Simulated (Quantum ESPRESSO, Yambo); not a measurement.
Related calculations, starting from WS2 (Tungstenite).

```cif
data_structure
_symmetry_space_group_name_H-M 'P 1'
_symmetry_Int_Tables_number 1
_cell_length_a 6.4274
_cell_length_b 6.4274
_cell_length_c 6.4274
_cell_angle_alpha 28.443
_cell_angle_beta 28.443
_cell_angle_gamma 28.443
_cell_volume 53.23
loop_
_atom_site_label
_atom_site_type_symbol
_atom_site_fract_x
_atom_site_fract_y
_atom_site_fract_z
_atom_site_occupancy
W1 W 0.00067 0.00067 0.00067 1
S2 S 0.24954 0.24954 0.24954 1
S3 S 0.41849 0.41849 0.41849 1
```

Geometry: measured (diffraction); atoms relaxed with PBEsol. The runs that relaxed it are not among those shown. Spin-orbit coupling is left out unless a run names it.

G0W0 on PBEsol (4×4×4 mesh, Godby-Needs plasmon pole) with the bands raised and the other setting held. Program: Yambo 5.3.0.

```
                             run  1000 / bands  G0W0 gap (eV)
354 bands, screening to 163.3 eV         2.825          1.851
257 bands, screening to 163.3 eV         3.891          1.849
 99 bands, screening to 163.3 eV          10.1          1.838
 55 bands, screening to 163.3 eV         18.18          1.840
 32 bands, screening to 163.3 eV         31.25          1.859
```

Q: Fit the values against 1000 / bands by a straight line and predict the withheld run, 171 bands, screening to 163.3 eV (1000 / bands = 5.848). How good is the prediction?

Least squares: the means are x = 13.25 and y = 1.847 eV; Σ(x − x̄)(y − ȳ) = 0.1565 and Σ(x − x̄)² = 554.5, so the slope is 0.0002822.

G0W0: 1.844 +0.00028 x eV, with an r.m.s. residual of 0.007 eV. It predicts 1.845 eV; the run gave 1.845 eV, a miss of +0.000 eV, 0 % of the range of the series. The prediction is good.

With all rows in place the slope between neighbours lies between -0.001859 and +0.001453, so the series is no line and its intercept is not to be trusted.

Bands and cutoff are coupled, so one setting never gives the basis limit.

Limits: not at the basis limit; no spin-orbit coupling.

Wall times in the study that this comes from, which may hold more runs than are used here (PBEsol, WS2, 3 atoms, cutoff 62 Ry), all on 4 MPI ranks of Arm Neoverse V1, shared host:

| program | run | k-mesh | bands | wall time |
| --- | --- | --- | --- | --- |
| Quantum ESPRESSO's pw.x | SCF | 8×8×8 | – | 46 s |
| Quantum ESPRESSO's pw.x | states at fixed density | 4×4×4 | 354 | 1.7 min |

Each time is that of one step. Some steps read the files of earlier runs, which need not all be listed here.

[Paths, hosts, dates, memory and timing lines, banners, echoed tables and standing remarks are left out of the program output.]

[Logs are printed without paths, hosts, clocks, repeated set-up lines and the standing remarks that a program may print on its own settings, such as how far it seeks lower states.]

[Runs of the session that timed out or met a known fault of the program may be left out.]

[Hosts, paths, dates, database ids (printed as entryN), source tags and the programs' standing remarks are cut or masked in the printed files.]

[This study's Quantum ESPRESSO runs used version 7.5.]
